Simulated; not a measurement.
# SiC (P6_3mc): Si_C (site 1), q = +2, part 2 of 2

Aim: the structure, spin and electronic states of Si_C (site 1) in SiC (P6_3mc) with charge +2. The model is a cell of 108 host atoms with 1 C taken out and 1 Si put in.

Plane-wave PAW DFT, r2SCAN; relaxation and single points of a defect supercell at fixed charge in a uniform background.

So far: The structure; Geometry, r2SCAN.

## 3. Single point

Level of this step: plane-wave PAW DFT, r2SCAN; single point of a charged defect supercell on the structure relaxed with r2SCAN; PAW set soft_1.

The relaxed structure is kept and the sampling changed to a 2×2×2 shifted mesh. This run also reports how far each state near the gap is spread.

The sampling is now a 2×2×2 shifted mesh.

qp2.point/input.yaml

```yaml
crystal:
  checkpoint: "../qp2.relax.run"
  host: checkpoint
total_charge: 2
basis:
  ecutwfc: 500
  xc_grid: 2
hamiltonian:
  xc: r2scan
  pseudopotentials: { kind: paw, paw: { folder: soft_1 } }
kpoints:
  mp_grid: { grid: [2, 2, 2], shift: [0.5, 0.5, 0.5] }
scf:
  occupations: { method: fermi_dirac, width: 0.01 }
  max_iter: 100
output:
  forces: true
  eigenvalues: true
  charged_corrections:
    epsilon: [7.09, 7.09, 7.35]
    static_epsilon: [10.43, 10.43, 10.95]
    defect_position: [0.555556, 0.444444, 0.541528]
  eigenstates: { localisation: true }
  populations: true
checkpoint:
  read: "../qp2.relax.run"
  write: "../qp2.point.run"
  compress: false
  write_wavefunctions: false
  write_every: 100000
```

Launch:

```sh
dft run input.yaml --threads 8 --pin off --max-ram 15073MiB --backend cpu --events-out ev --progress --plain --runs-dir out
```

Numbers of over 12 decimals in the logs are rounded to 6 here.

The log of the run:

```text
[...]
crystal.checkpoint: the structure is that of <dir>, a `relax` run, at its step 10: its result, under r2scan at a charge of 2 e; 108 atoms read, 0 with a starting moment; crystal.structure_sha256 for this input is
[...]
Crystal: 108 atoms, lattice volume = 1116.095 Å³
Basis set: ecut = 500 eV, 28399 PW (Γ), exchange–correlation on 144×144×240 points (8 copies of the dense FFT grid, shifted against one another)
Bands: 323, of which v1, the nominal top of the filled ones, is band 215 counted from 1 (214 counted from 0)
Symmetry: 1 space group operations
[...]
k-points: 4 of 8 (time reversal used)
[...]
Stability of the state it starts from, as read at its close in the unpolarized treatment: not read negative (Ritz values of 1 − χ₀K, real part plus size of imaginary part, from 1.1 to 1.7, by its mixing steps under no symmetry)
[...]
SCF iter  10: F=-48534.023949 eV  HF=-48534.023949 eV  |F-HF|=7.53e-9  |Δ(HF+E_count)|=   1.86e-8  Δρ=1.12e-6  dr2=2.10e-8  dr2_τ=1.01e-9  ethr=2.33e-11  ⟨swp⟩=10.8  Hψ=6514  notcnv=0
SCF 1 converged in 10 iterations: F = -48534.023949 eV  dr2 = 2.10e-8
[...]
SCF converged after 10 iterations
Free energy (F): -48534.023949 eV
[...]
Internal energy: -48534.014431 eV  (E = F + TS)
E sigma→0 (E₀):  -48534.019190 eV
Entropy (-TS):   -0.009519 eV (-0.088 meV/atom)
Fermi energy:    9.630461 eV
[...]
--- Forces (eV/Å), atoms counted from 1 ---
  atom   1  Si     0.05310113    -0.01322549     0.02791767
  atom   2  Si     0.07467019    -0.09881027    -0.01019905
  [... 20 atoms left out ...]
  atom  23  C      0.09593571    -0.18550727    -0.14256328
  [... 23 atoms left out ...]
  atom  47  C      0.20807802    -0.24619395    -0.07526672
  [... 3 atoms left out ...]
  atom  51  Si    -0.21159490     0.10627016    -0.08563164
  [... 1 atom left out ...]
  atom  53  Si    -0.47558967     0.31065277    -0.13122079
  [... 3 atoms left out ...]
  atom  57  C     -0.01863050     0.00953691     0.18798753
  [... 1 atom left out ...]
  atom  59  Si     0.71165103    -0.39199108     0.05021512
  [... 29 atoms left out ...]
  atom  89  Si    -0.59856943     0.37625177     0.26132641
  [... 2 atoms left out ...]
  atom  92  C      0.10505039    -0.09001131    -0.31726548
  [... 2 atoms left out ...]
  atom  95  C      0.32915985    -0.08527648    -0.05525965
  [... 5 atoms left out ...]
  atom 101  Si    -0.49014650     0.23711396    -0.14089705
  [... 7 atoms left out ...]
  max |Σ_I F_I| component: 3.31e-2 eV/Å
[...]
F Makov-Payne    = n/a  (the rows are of the electrons' constant alone; dft place-levels tells what screens the charge)
[...]
--- Band table (eV) ---
[...]
[... further k-points left out ...]
--- Löwdin populations: 108 sites ---
  site symbol       q [e]
     0     Si      2.9170
     1     Si      2.9155
  [... 20 atoms left out ...]
    22      C      4.9229
  [... 23 atoms left out ...]
    46      C      4.9237
  [... 3 atoms left out ...]
    50     Si      3.1348
  [... 1 atom left out ...]
    52     Si      3.1414
  [... 3 atoms left out ...]
    56      C      4.9199
  [... 1 atom left out ...]
    58     Si      3.9716
  [... 29 atoms left out ...]
    88     Si      3.0857
  [... 2 atoms left out ...]
    91      C      4.9293
  [... 2 atoms left out ...]
    94      C      4.9211
  [... 5 atoms left out ...]
   100     Si      3.1435
  [... 7 atoms left out ...]
  spilling = 0.010213 (of n_electrons = 430.000000)
```

Wall time 1.9 min (8 threads of Arm Neoverse V1, shared host); peak memory 8.1 GiB.

Under r2SCAN at a 2×2×2 shifted mesh the largest force component on this structure is 0.71 eV/Å, so it isn't at rest in these settings.

From eigenstates.tsv, first k-point; energies on the run's zero. The participation number counts the atoms that a state is spread over, of 108; bands count from 0.

| spin | band | energy (eV) | occupation | participation | largest share on | share |
| --- | --- | --- | --- | --- | --- | --- |
| both | 209 | 8.817 | 2.00 | 65.1 | C10 | 0.03 |
| both | 210 | 8.864 | 2.00 | 59.8 | Si59 | 0.06 |
| both | 211 | 8.994 | 2.00 | 66.4 | C43 | 0.03 |
| both | 212 | 9.071 | 2.00 | 66.9 | C108 | 0.03 |
| both | 213 | 9.168 | 2.00 | 65.1 | C31 | 0.03 |
| both | 214 | 9.399 | 2.00 | 27.9 | Si59 | 0.13 |
| both | 215 | 9.675 | 0.02 | 14.9 | Si59 | 0.19 |
| both | 216 | 12.179 | 0.00 | 68.9 | Si51 | 0.03 |
| both | 217 | 12.316 | 0.00 | 93.0 | Si59 | 0.02 |
| both | 218 | 12.556 | 0.00 | 78.9 | Si64 | 0.02 |
| both | 219 | 12.635 | 0.00 | 90.0 | Si4 | 0.02 |

Valence electrons by atom (Löwdin), nearest atoms first, with the excess over far atoms of the same element, which can also hold differences between inequivalent host sites (the log counts sites from 0):

| atom | distance from the centre (Å) | electrons | excess |
| --- | --- | --- | --- |
| Si59 | 0.09 | 3.972 | 1.046 |
| Si101 | 2.17 | 3.144 | 0.218 |
| Si53 | 2.17 | 3.141 | 0.215 |
| Si89 | 2.19 | 3.086 | 0.160 |
| Si51 | 2.22 | 3.135 | 0.209 |
| C95 | 3.08 | 4.921 | -0.047 |
| C47 | 3.09 | 4.924 | -0.045 |
| C92 | 3.10 | 4.929 | -0.039 |

From the caveats of place-levels on the r2SCAN run of this state at a 2×2×2 shifted mesh, each cut to its opening words:

- charge +2: it parts from the run at its places by a charge that spreads by about 1.6 Å along one vector (1.4 Å or more is wide), by its potential at epsilon [7.09, 7.09, [...]
- charge +2: the host's ions (past the first shell or, of a walk that freed a part, those that it held) aren't shown at rest: they stand up to 0.103 Å off their sites, 1.56 [...]
- charge +2: its sublattices stand up to 0.0397 Å off the host's, which by the two runs' forces adds about +0.03 eV to its energy against the host's, and moves the band [...]

## 4. What came out

```json
{
 "charge": "+2",
 "total moment": "none, the run has no spin polarisation",
 "energy over the lowest state of this charge, uncorrected": "0.12 eV",
 "energy gained in the first finished relaxation of this state as set up": "8.97 eV, from the randomly displaced start",
 "largest displacement from the ideal sites": "0.34 Å",
 "neighbours of Si59": "Si 2.16, Si 2.16, Si 2.17, Si 2.28, C 3.03, C 3.06, C 3.06 Å",
 "move of Si59 off its site": "0.09 Å",
 "states at the filling edge": "filled in part"
}
```

What this shows: At charge +2 the cell relaxes by 8.97 eV from its start (a figure that depends in part on that start) in its first finished relaxation; after the last one (r2SCAN) atoms stand up to 0.34 Å from the ideal sites. place-levels (r2SCAN) holds charge +2 at 2 μB (lowest) and 0 μB (0.12 eV over the lowest), and puts (+2/+1) at -0.08 eV (with band filling) above the valence top, with a gap of 2.37 eV. Another run of this charge, with another spin or start, lies 0.12 eV lower under r2SCAN at a 2×2×2 shifted mesh, a margin that sampling or further relaxation can turn. The energy fell by 8.974 eV from the randomly displaced start; against the sites as typed, Si51 ends farthest off, by 0.34 Å, once the mean shift is taken out. Under r2SCAN at a 2×2×2 shifted mesh, some levels at the filling edge are filled in part, under a smearing of 0.01 eV. What this leaves open: r2SCAN makes the gap too small and tends to spread out bound carriers; force components of up to 0.71 eV/Å remain in a run at the final settings.

[Logs are printed without paths, hosts, clocks, repeated set-up lines and the standing remarks that a program may print on its own settings, such as how far it seeks lower states.]

[Hosts, paths, dates, database ids (printed as entryN), source tags and the programs' standing remarks are cut or masked in the printed files.]

[A defect's name tells the site on which it was built; relaxed atoms can leave that site.]

[For some hosts the program warned that the k-mesh of the response run may be too coarse for force constants and the static dielectric constant; such warnings are not shown here.]
